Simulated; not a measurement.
# Monolayer NdI2: surface electronic structure, part 4 of 4

Aim: the bands that angle-resolved photoemission would see on monolayer NdI2, and the vacuum level. Spin–orbit coupling is left out of the bands unless a step names it.

DFT, LDA+U, plane-wave PAW, default files, scalar-relativistic.

So far, work function, upper face (eV): step 3 (relaxing the atoms) 4.66; step 4 (layer-resolved bands, DOS and potential) 5.06; step 5 (before relaxation) 5.07.

In doubt: a part-filled 4f shell, where there is one, can sit in one of many states, so energies may not be the lowest and differences between runs may mislead; derivatives with an open 4f shell can jump between states, which bears on forces and vibrations.

**6. Constant-energy maps**

Analysers record intensity over the zone at fixed energy, so the same weights are taken on a square grid of wave vectors.

input.yaml

```yaml
crystal:
  lattice:
    - [3.884679952, 0.0, 0.0]
    - [0.0, 3.884679952, 0.0]
    - [0.0, 0.0, 18.7766212159]
  atoms:
    - { symbol: I, position: [0.0, 0.0, 0.5991838751] }
    - { symbol: Nd, position: [0.5, 0.5, 0.5], spin: 3.0 }
    - { symbol: I, position: [0.0, 0.0, 0.4008161249] }
magnetization:
  spin_polarized: true
kpoints:
  mp_grid: { grid: [10, 10, 1] }
scf:
  occupations: { method: fermi_dirac, width: 0.05 }
  n_extra_bands: 8
hamiltonian:
  xc: lda
  pseudopotentials: { kind: paw }
  hubbard: [{ species: Nd, l: f, u_eff: 6 }]
output:
  forces: true
  write_potential: true
  volumetric_format: []
  eigenstates:
    kpoints:
      - [0.3798792, 0.3798792, 0.0]
      - [0.4315559, 0.3798792, 0.0]
      - [0.4832327, 0.3798792, 0.0]
      - [-0.4650906, 0.3798792, 0.0]
      - [-0.4134139, 0.3798792, 0.0]
      - [-0.3617371, 0.3798792, 0.0]
      # [... 83 more points ...]
      - [0.0, -0.0516767, 0.0]
      - [0.0, 0.0, 0.0]
    e_range: [-3.0, 1.5]
    unfold:
      supercell_matrix: [[1, 0, 0], [0, 1, 0], [0, 0, 1]]
      layers:
        axis: 3
        edges: [0.187785, 0.425612, 0.468045, 0.531955, 0.574387, 0.812215]
```

Launch:

```sh
dft run input.yaml --threads 4 --pin off --max-ram 12288MiB --backend cpu --events-out ev --progress --plain --runs-dir out
```

Numbers of over 12 decimals in the logs are rounded to 6 here.

What it wrote:

```text
[...]
Crystal: 3 atoms, lattice volume = 283.353 Å³
Basis set: ecut = 420 eV, 5607 PW (Γ)
Bands: 37, of which v1, the nominal top of the filled ones, is band 24 counted from 1 (23 counted from 0)
Symmetry: 16 space group operations
[...]
k-points: 21 of 100
[...]
SCF iter   1: F=—  HF=-21858.111951 eV  |F-HF|=—  |Δ(HF+E_count)|=         —  Δρ=1.84e-2 (↑1.59e-2 ↓1.84e-2)  dr2=1.22e0  dr2_m=6.86e-1  M=3.060 μB ∫|m|=3.125 μB  β_m=0.30  ethr=3.10e-3  ⟨swp⟩=9.8  Hψ=8724  notcnv=0  defer=8
[...]
SCF iter  14: F=—  HF=-21858.651958 eV  |F-HF|=—  |Δ(HF+E_count)|=   7.93e-6  Δρ=7.11e-5 (↑7.11e-5 ↓1.67e-5)  dr2=1.28e-5  dr2_m=3.72e-6  M=4.000 μB ∫|m|=4.114 μB  β_m=0.89  ethr=5.81e-8  ⟨swp⟩=2.6  Hψ=2885  notcnv=0
Bands: 32, of which v1, the nominal top of the filled ones, is band 24 counted from 1 (23 counted from 0)
Symmetry: 4 space group operations
k-points: 31 of 100
[...]
SCF iter   1: F=—  HF=-21858.697193 eV  |F-HF|=—  |Δ(HF+E_count)|=         —  Δρ=1.21e-2 (↑1.21e-2 ↓2.58e-5)  dr2=5.27e-2  dr2_m=9.56e-2  M=4.000 μB ∫|m|=4.122 μB  ethr=2.08e-6  ⟨swp⟩=14.7  Hψ=17875  notcnv=0  defer=4
[...]
SCF iter  29: F=-21858.699781 eV  HF=-21858.699781 eV  |F-HF|=1.75e-8  |Δ(HF+E_count)|=   6.99e-9  Δρ=8.28e-7 (↑8.28e-7 ↓5.68e-7)  dr2=2.03e-8  dr2_m=2.17e-10  M=4.000 μB ∫|m|=4.128 μB  ethr=3.75e-12  ⟨swp⟩=6.9  Hψ=12976  notcnv=0
SCF 1 converged in 29 iterations: F = -21858.699781 eV  dr2 = 2.03e-8
[...]
SCF converged after 43 iterations (14 of them in the search for the orbital order of the open f shells)
[...]
Magnetization: 4.0000 μB (26.0000 up, 22.0000 down)
Absolute magnetization: 4.1260 μB (∫|ρ↑−ρ↓|, with the PAW one-centre terms)
[...]
Per-site moments (μB) at R_I (Å): [(-0.022798, 1.368958), (3.875749, 1.368958), (-0.022798, 1.368958)]
Free energy (F): -21858.699781 eV
[...]
Internal energy: -21858.697958 eV  (E = F + TS)
E sigma→0 (E₀):  -21858.698870 eV
Entropy (-TS):   -0.001823 eV (-0.608 meV/atom)
Fermi energy:    0.144205 eV
[...]
--- Forces (eV/Å), atoms counted from 1 ---
  atom   1  I      0.02544853     0.02544853     0.12636039
  atom   2  Nd     0.00000000     0.00000000     0.00000000
  atom   3  I     -0.02544853    -0.02544853    -0.12636039
  max |Σ_I F_I| component: 3.47e-18 eV/Å
--- Band table (eV; the first three rows and the last of 62) ---
  k-point 0 ↑: bands = [... 20 lower, -1.7283, -1.6905, -0.5268, -0.5082, -0.0872, 0.0773, 0.1131, 2.2152, ... 4 higher]
  k-point 1 ↑: bands = [... 20 lower, -1.7422, -1.6932, -0.5171, -0.4971, -0.2456, -0.0127, 0.5272, 2.3869, ... 4 higher]
  k-point 2 ↑: bands = [... 20 lower, -1.7593, -1.5802, -0.5069, -0.4569, -0.3278, -0.0650, 0.9693, 2.7560, ... 4 higher]
  k-point 30 ↓: bands = [... 20 lower, -3.3832, -1.3050, 2.1872, 4.5603, 4.6007, 4.6014, 5.1572, 5.6020, ... 4 higher]
Occupation matrices written to <dir>
```

Wall time 63 s (4 threads of Intel Xeon Platinum 8488C (Sapphire Rapids), shared host); peak memory 1.6 GiB.

Numbers from this step:

- free energy: -21858.6998 eV
- energy at zero smearing: -21858.6989 eV
- smearing term TS: 0.001823 eV
- Fermi energy: 0.1442 eV
- absolute magnetization: 4.126 μB
- site moments: -0.02280, 3.876, -0.02280 μB
- work function, upper face: 5.063 eV
- work function, lower face: 5.063 eV

A(k, E = +0.00 eV), top over kx and ky. Zero: Fermi level; centre [0, 0, 0]; axes [1, 0, 0], [0, 1, 0].

Values in eV⁻¹, 12 rows by 16 columns, each cell a mean:
```
0.022 0.024 0.023 0.020 0.021 0.030 0.046 0.075 0.075 0.046 0.030 0.021 0.020 0.023 0.024 0.022
0.023 0.025 0.025 0.022 0.023 0.031 0.049 0.086 0.086 0.049 0.031 0.023 0.022 0.025 0.025 0.023
0.020 0.023 0.022 0.020 0.021 0.030 0.044 0.069 0.069 0.044 0.030 0.021 0.020 0.022 0.023 0.020
0.022 0.024 0.024 0.023 0.024 0.030 0.041 0.062 0.062 0.041 0.030 0.024 0.023 0.024 0.024 0.022
0.037 0.039 0.039 0.036 0.034 0.041 0.057 0.089 0.089 0.057 0.041 0.034 0.036 0.039 0.039 0.037
0.067 0.078 0.075 0.062 0.057 0.069 0.097 0.175 0.175 0.097 0.069 0.057 0.062 0.075 0.078 0.067
0.067 0.078 0.075 0.062 0.057 0.069 0.097 0.175 0.175 0.097 0.069 0.057 0.062 0.075 0.078 0.067
0.037 0.039 0.039 0.036 0.034 0.041 0.057 0.089 0.089 0.057 0.041 0.034 0.036 0.039 0.039 0.037
0.022 0.024 0.024 0.023 0.024 0.030 0.041 0.062 0.062 0.041 0.030 0.024 0.023 0.024 0.024 0.022
0.020 0.023 0.022 0.020 0.021 0.030 0.044 0.069 0.069 0.044 0.030 0.021 0.020 0.022 0.023 0.020
0.023 0.025 0.025 0.022 0.023 0.031 0.049 0.086 0.086 0.049 0.031 0.023 0.022 0.025 0.025 0.023
0.022 0.024 0.023 0.020 0.021 0.030 0.046 0.075 0.075 0.046 0.030 0.021 0.020 0.023 0.024 0.022
```
Columns: kx (Å⁻¹) from -1.00 to 1.00; rows upwards: ky (Å⁻¹) from -1.00 to 1.00.

A(k, E = -0.50 eV), top over kx and ky. Zero: Fermi level; centre [0, 0, 0]; axes [1, 0, 0], [0, 1, 0].

Values in eV⁻¹, 12 rows by 16 columns, each cell a mean:
```
0.085 0.086 0.087 0.089 0.098 0.120 0.150 0.198 0.198 0.150 0.120 0.098 0.089 0.087 0.086 0.085
0.087 0.087 0.087 0.087 0.095 0.119 0.155 0.208 0.208 0.155 0.119 0.095 0.087 0.087 0.087 0.087
0.089 0.088 0.086 0.087 0.097 0.122 0.150 0.190 0.190 0.150 0.122 0.097 0.087 0.086 0.088 0.089
0.102 0.100 0.098 0.102 0.112 0.127 0.139 0.156 0.156 0.139 0.127 0.112 0.102 0.098 0.100 0.102
0.134 0.136 0.137 0.136 0.133 0.134 0.140 0.149 0.149 0.140 0.134 0.133 0.136 0.137 0.136 0.134
0.187 0.197 0.195 0.179 0.155 0.145 0.150 0.160 0.160 0.150 0.145 0.155 0.179 0.195 0.197 0.187
0.187 0.197 0.195 0.179 0.155 0.145 0.150 0.160 0.160 0.150 0.145 0.155 0.179 0.195 0.197 0.187
0.134 0.136 0.137 0.136 0.133 0.134 0.140 0.149 0.149 0.140 0.134 0.133 0.136 0.137 0.136 0.134
0.102 0.100 0.098 0.102 0.112 0.127 0.139 0.156 0.156 0.139 0.127 0.112 0.102 0.098 0.100 0.102
0.089 0.088 0.086 0.087 0.097 0.122 0.150 0.190 0.190 0.150 0.122 0.097 0.087 0.086 0.088 0.089
0.087 0.087 0.087 0.087 0.095 0.119 0.155 0.208 0.208 0.155 0.119 0.095 0.087 0.087 0.087 0.087
0.085 0.086 0.087 0.089 0.098 0.120 0.150 0.198 0.198 0.150 0.120 0.098 0.089 0.087 0.086 0.085
```
Columns: kx (Å⁻¹) from -1.00 to 1.00; rows upwards: ky (Å⁻¹) from -1.00 to 1.00.

Levels are drawn here with a half width of 0.15 eV, so heights of A(k,E) don't compare between steps with other widths.

In the map at +0.00 eV the intensity peaks 0.00 Å⁻¹ from the map's centre (the map runs past the first zone), and 5 % of the points pass 30 % of that peak; the grid step of 0.08 Å⁻¹ is coarse against sharp contours.

**7. Other settings: scf.occupations.width = 0.1 and hamiltonian.hubbard**

This step: DFT, LDA+U, plane-wave PAW, default files, scalar-relativistic; changed: scf.occupations.width = 0.1, hamiltonian.hubbard = {"sites": [{"species": "Nd", "l": "f", "u_eff": 1.0}], "double_counting": "amf"}.

Some settings are changed to see whether the read-outs move.

input.yaml, the sections that differ from step 6:

```yaml
scf:
  occupations: { method: fermi_dirac, width: 0.1 }
  n_extra_bands: 8
hamiltonian:
  xc: lda
  pseudopotentials: { kind: paw }
  hubbard: { sites: [{ species: Nd, l: f, u_eff: 1.0 }], double_counting: amf }
output:
  forces: true
  write_potential: true
  volumetric_format: []
  dos:
    projected: true
    de: 0.05
    e_range: [-30, 12]
    method: { smearing: { sigma: 0.15, scheme: gaussian } }
# crystal, magnetization, kpoints: as in step 6
```

What it wrote:

```text
[...]
Crystal: 3 atoms, lattice volume = 283.353 Å³
Basis set: ecut = 420 eV, 5607 PW (Γ)
Bands: 32, of which v1, the nominal top of the filled ones, is band 24 counted from 1 (23 counted from 0)
Symmetry: 16 space group operations
[...]
k-points: 21 of 100
[...]
Starting moments: Σ|m| = 3 μB on 1 of 3 sites
[...]
SCF iter   1: F=—  HF=-21860.258224 eV  |F-HF|=—  |Δ(HF+E_count)|=         —  Δρ=1.05e-1 (↑1.05e-1 ↓4.93e-2)  dr2=1.36e1  dr2_m=1.53e1  M=4.024 μB ∫|m|=4.605 μB  β_m=1.00  ethr=3.10e-3  ⟨swp⟩=7.9  Hψ=6488  notcnv=0
[...]
SCF iter  18: F=-21860.072848 eV  HF=-21860.072848 eV  |F-HF|=3.42e-10  |Δ(HF+E_count)|=   1.14e-9  Δρ=6.49e-7 (↑6.49e-7 ↓1.52e-7)  dr2=8.12e-10  dr2_m=3.06e-10  M=3.881 μB ∫|m|=3.986 μB  ethr=1.75e-11  ⟨swp⟩=6.7  Hψ=8075  notcnv=0
SCF 1 converged in 18 iterations: F = -21860.072848 eV  dr2 = 8.12e-10
[...]
Following the negative reading down, search 1: the free energy F (with its fill's electron-count term) along its direction. At the converged state itself: F - F(close) = -3.638e-12 eV
  point 1 (+, 4.0e-4 eV away): F - F(close) = -1.696e-4 eV
  point 2 (+, 1.6e-3 eV away): F - F(close) = -6.577e-4 eV
  point 3 (+, 6.4e-3 eV away): F - F(close) = -2.450e-3 eV
  point 4 (+, 2.6e-2 eV away): F - F(close) = -8.303e-3 eV
  point 5 (+, 1.0e-1 eV away): F - F(close) = -2.212e-2 eV
  point 6 (+, 4.1e-1 eV away): F - F(close) = -3.210e-2 eV
  point 7 (+, 1.6e0 eV away): F - F(close) = -6.767e-3 eV
  point 8 (-, 2.6e-2 eV away): F - F(close) = -1.313e-2 eV
  point 9 (-, 1.0e-1 eV away): F - F(close) = -4.978e-2 eV
  point 10 (-, 4.1e-1 eV away): F - F(close) = -8.063e-2 eV
  point 11 (-, 1.6e0 eV away): F - F(close) = +3.722e-1 eV
[...]
SCF iter  13: F=-21860.178500 eV  HF=-21860.178500 eV  |F-HF|=1.05e-9  |Δ(HF+E_count)|=   1.66e-9  Δρ=4.12e-7 (↑4.12e-7 ↓1.75e-7)  dr2=1.10e-9  dr2_m=9.94e-11  M=3.858 μB ∫|m|=3.955 μB  ethr=2.62e-11  ⟨swp⟩=6.8  Hψ=8152  notcnv=0
SCF 2 converged in 13 iterations: F = -21860.178500 eV  dr2 = 1.10e-9
The result is that of the SCF that stage 1 started: 0.11 eV lower in free energy than the state whose close was followed first; 18 iterations were spent on what was left
Symmetry: 8 space group operations
k-points: 36 of 100
[...]
SCF iter   6: F=-21860.211806 eV  HF=-21860.211806 eV  |F-HF|=1.90e-9  |Δ(HF+E_count)|=  2.55e-11  Δρ=4.93e-7 (↑4.93e-7 ↓2.80e-7)  dr2=1.88e-9  dr2_m=7.94e-11  M=3.870 μB ∫|m|=3.965 μB  ethr=3.76e-12  ⟨swp⟩=1.8  Hψ=7853  notcnv=0
SCF 3 converged in 6 iterations: F = -21860.211806 eV  dr2 = 1.88e-9
[...]
SCF iter   2: F=-21860.211806 eV  HF=-21860.211806 eV  |F-HF|=1.51e-9  |Δ(HF+E_count)|=  3.89e-10  Δρ=7.52e-7 (↑7.52e-7 ↓1.24e-7)  dr2=1.70e-9  dr2_m=3.53e-10  M=3.870 μB ∫|m|=3.965 μB  ethr=3.59e-12  ⟨swp⟩=8.3  Hψ=12799  notcnv=0
SCF 4 converged in 2 iterations: F = -21860.211806 eV  dr2 = 1.70e-9
Symmetry: 4 space group operations
[...]
SCF iter   7: F=-21860.222723 eV  HF=-21860.222723 eV  |F-HF|=7.23e-9  |Δ(HF+E_count)|=  1.27e-10  Δρ=5.76e-7 (↑5.76e-7 ↓5.32e-7)  dr2=8.03e-9  dr2_m=1.60e-10  M=3.873 μB ∫|m|=3.965 μB  ethr=1.61e-11  ⟨swp⟩=1.5  Hψ=7962  notcnv=0
SCF 5 converged in 7 iterations: F = -21860.222723 eV  dr2 = 8.03e-9
[...]
SCF iter   2: F=-21860.222723 eV  HF=-21860.222723 eV  |F-HF|=6.87e-9  |Δ(HF+E_count)|=  9.42e-10  Δρ=1.76e-6 (↑1.76e-6 ↓2.35e-7)  dr2=8.71e-9  dr2_m=2.18e-9  M=3.873 μB ∫|m|=3.965 μB  ethr=1.67e-11  ⟨swp⟩=9.2  Hψ=13341  notcnv=0
SCF 6 converged in 2 iterations: F = -21860.222723 eV  dr2 = 8.71e-9
Symmetry: 2 space group operations
k-points: 52 of 100
[...]
SCF iter   6: F=-21860.224152 eV  HF=-21860.224152 eV  |F-HF|=6.61e-9  |Δ(HF+E_count)|=  1.24e-10  Δρ=6.71e-7 (↑6.71e-7 ↓5.01e-7)  dr2=7.98e-9  dr2_m=2.14e-10  M=3.872 μB ∫|m|=3.964 μB  ethr=1.68e-11  ⟨swp⟩=1.3  Hψ=11225  notcnv=0
SCF 7 converged in 6 iterations: F = -21860.224152 eV  dr2 = 7.98e-9
[...]
SCF iter   2: F=-21860.224152 eV  HF=-21860.224152 eV  |F-HF|=1.02e-9  |Δ(HF+E_count)|=   1.83e-9  Δρ=3.60e-7 (↑3.60e-7 ↓3.13e-7)  dr2=1.24e-9  dr2_m=9.22e-11  M=3.872 μB ∫|m|=3.964 μB  ethr=1.66e-11  ⟨swp⟩=9.0  Hψ=18886  notcnv=0
SCF 8 converged in 2 iterations: F = -21860.224152 eV  dr2 = 1.24e-9
[...]
SCF iter   5: F=-21860.224152 eV  HF=-21860.224152 eV  |F-HF|=3.53e-10  |Δ(HF+E_count)|=   1.30e-8  Δρ=3.63e-7 (↑3.63e-7 ↓9.29e-8)  dr2=3.94e-10  dr2_m=8.99e-11  M=3.872 μB ∫|m|=3.964 μB  ethr=1.40e-10  ⟨swp⟩=1.3  Hψ=7126  notcnv=0
an SCF along what the orbitals of the run's state read of its open shells (or to have them read: on a GPU, or by another smearing), with 14 of the crystal's symmetry operations given up (52 k-points in place of 21), reached no lower state that the run goes on to. This is no proof of a minimum
k-points: 31 of 100
[...]
SCF iter   4: F=-21860.204400 eV  HF=-21860.204400 eV  |F-HF|=4.15e-8  |Δ(HF+E_count)|=   9.61e-7  Δρ=2.03e-6 (↑2.03e-6 ↓1.15e-6)  dr2=3.39e-8  dr2_m=1.55e-9  M=3.870 μB ∫|m|=3.965 μB  ethr=2.08e-10  ⟨swp⟩=3.2  Hψ=6176  notcnv=0
SCF 9 converged in 4 iterations: F = -21860.204400 eV  dr2 = 3.39e-8
an SCF from an earlier converged SCF that another search, or another magnetic order, replaced, along what its orbitals showed of its open shells (or to have them read), with 8 of the crystal's symmetry operations given up (31 k-points in place of 21), reached no lower state that the run goes on to. This is no proof of a minimum
[...]
SCF converged after 2 iterations
Stability not told: the SCF's own minimisation came to no verdict on its close; the lowest value that the minimisation read is 6.1e-3 (residual 1.1e-2): no lower mode is shown, and none is ruled out
Magnetization: 3.8716 μB (25.9358 up, 22.0642 down)
Absolute magnetization: 3.9649 μB (∫|ρ↑−ρ↓|, with the PAW one-centre terms)
[...]
Per-site moments (μB) at R_I (Å): [(-0.016076, 1.368958), (3.655073, 1.368958), (-0.016076, 1.368958)]
Free energy (F): -21860.224152 eV
[...]
Internal energy: -21860.124826 eV  (E = F + TS)
E sigma→0 (E₀):  -21860.174489 eV
Entropy (-TS):   -0.099326 eV (-33.109 meV/atom)
Fermi energy:    1.039266 eV
[...]
DFT+U double counting: amf (around mean field; hamiltonian.hubbard.double_counting)
--- Forces (eV/Å), atoms counted from 1 ---
  atom   1  I      0.01734425     0.01740295    -0.18127002
  atom   2  Nd     0.00000000     0.00000000     0.00000000
  atom   3  I     -0.01734425    -0.01740295     0.18127002
  max |Σ_I F_I| component: 0.00e0 eV/Å
--- Band table (eV; the first three rows and the last of 104) ---
  k-point 0 ↑: bands = [... 20 lower, -1.5919, -1.5647, -0.0221, 0.4809, 0.5357, 0.7693, 0.9674, 1.8256, ... 4 higher]
  k-point 1 ↑: bands = [... 20 lower, -1.7422, -1.6040, 0.1831, 0.4845, 0.5400, 0.7788, 0.9840, 1.8075, ... 4 higher]
  k-point 2 ↑: bands = [... 20 lower, -1.6771, -1.5982, 0.4372, 0.4904, 0.5552, 0.8542, 1.0240, 1.7863, ... 4 higher]
  k-point 51 ↓: bands = [... 20 lower, -3.4198, -1.3507, 2.0488, 3.1232, 3.1598, 3.2315, 3.4169, 3.4687, ... 4 higher]
Occupation matrices written to <dir>
```

The job ended after 4.1 min (4 threads; peak memory 2.2 GiB; 16 min of CPU time).

This step gave:

```
free energy                                    : -21860.2242 eV
energy at zero smearing                        : -21860.1745 eV
smearing term TS                               : 0.09933 eV
Fermi energy                                   : 1.039 eV
magnetization                                  : 3.872 μB
absolute magnetization                         : 3.965 μB
site moments                                   : -0.01608, 3.655, -0.01608 μB
symmetry operations                            : 2
share of occupied states in no projected shell : 0.003 of the occupied states in the window
DOS at the Fermi level                         : 3.303 states/eV/cell
work function, upper face                      : 4.167 eV
work function, lower face                      : 4.167 eV
```

This run's widths, added to any smearing of the DOS itself: Gaussian 0.2 eV, Lorentzian 0.2 eV plus 0.08 an eV of depth. Table of intensity by binding energy, zero at the Fermi level; values in % of the maximum within 13 eV:

```csv
binding energy (eV),21.2 eV,40.8 eV,60 eV,1486.7 eV,5414.7 eV
-1,1.58,1.80,1.55,2.07,1.78
0,18.7,35.3,33.5,35.3,12.3
1,9.64,15.0,14.0,15.7,7.81
2,17.1,5.57,2.72,9.38,17.7
3,97.5,24.5,8.02,45.9,97.3
4,67.4,16.9,5.23,31.3,66.8
5,65.8,16.6,4.87,29.9,63.4
6,11.1,3.00,0.928,5.45,11.7
7,3.20,1.07,0.365,2.02,4.54
8,1.60,0.712,0.254,1.44,3.45
9,0.977,0.620,0.228,1.38,3.53
10,0.663,0.648,0.247,1.64,4.42
11,0.480,0.797,0.330,2.39,6.75
12,-,1.22,0.596,4.67,13.7
13,-,2.92,1.81,15.1,45.5
14,-,4.01,2.46,20.8,63.0
15,-,2.93,1.09,8.44,24.3
16,-,4.81,1.26,8.80,23.7
17,-,12.7,2.97,20.1,52.8
18,-,22.9,5.28,35.5,92.8
19,-,21.3,4.89,32.9,85.8
20,-,9.17,2.12,14.2,37.2
21,-,3.68,0.861,5.79,15.1
```

Spectra as before, but with a recipe of its own (widths, and in some runs the light), which changes peak heights and what is resolved: Gaussian 0.2 eV, Lorentzian 0.2 eV plus 0.08 times the binding energy, unpolarised light, analyser at 54.7°, emission 45° from the normal, Fermi edge at 300 K; some photon energies differ too.

The two runs compared:

```csv
quantity,this run,base run,difference
"work function, upper face (eV)",4.1671,5.0634,-0.896
"work function, lower face (eV)",4.1671,5.0634,-0.896
DOS at the Fermi level (states/eV/cell),3.3034,0.2387,3.06
```

One result that differs is the work function, upper face, 4.17 eV against 5.06 eV.

The work function move by 0.90 eV at most against the base run.

**8. Outcome**

- work function: 5.06 eV

The Fermi level of monolayer NdI2 lies 5.06 eV below the vacuum. At 21.2 eV the valence spectrum has its highest listed peaks within 10.8 eV at 0.5 eV (Nd 4f), 2.0 eV (I 5p) and 3.7 eV (I 5p). At 1486.7 eV the valence spectrum has its highest listed peaks within 13 eV at 0.5 eV (Nd 4f), 2.0 eV (I 5p), 3.7 eV (I 5p) and 12.7 eV (I 5s). The shell named is the one with most of the intensity, cross sections included, not always the one with most states there. With the starting positions, the work function stays within 0.02 eV. The state is magnetic, reached from one typed start. The structure comes from a computed Materials Project entry, not from a measurement. The in-plane lattice is the parent's, not this functional's own. Band theory can't give the multiplets or the screened and unscreened peaks that open f shells show in photoemission, so the f part is a rough guide. Small or evenly spaced maxima in the DOS and spectra can be ripples of the k-mesh. Spin–orbit coupling is left out, which matters for the heavy atoms here.

[Logs are printed without paths, hosts, clocks, repeated set-up lines and the standing remarks that a program may print on its own settings, such as how far it seeks lower states.]

[Hosts, paths, dates, database ids (printed as entryN), source tags and the programs' standing remarks are cut or masked in the printed files.]

[Maps of the electrostatic potential energy from the program leave out the sawtooth potential of an applied field or a dipole correction, so their vacuum need not be flat; work functions include it.]
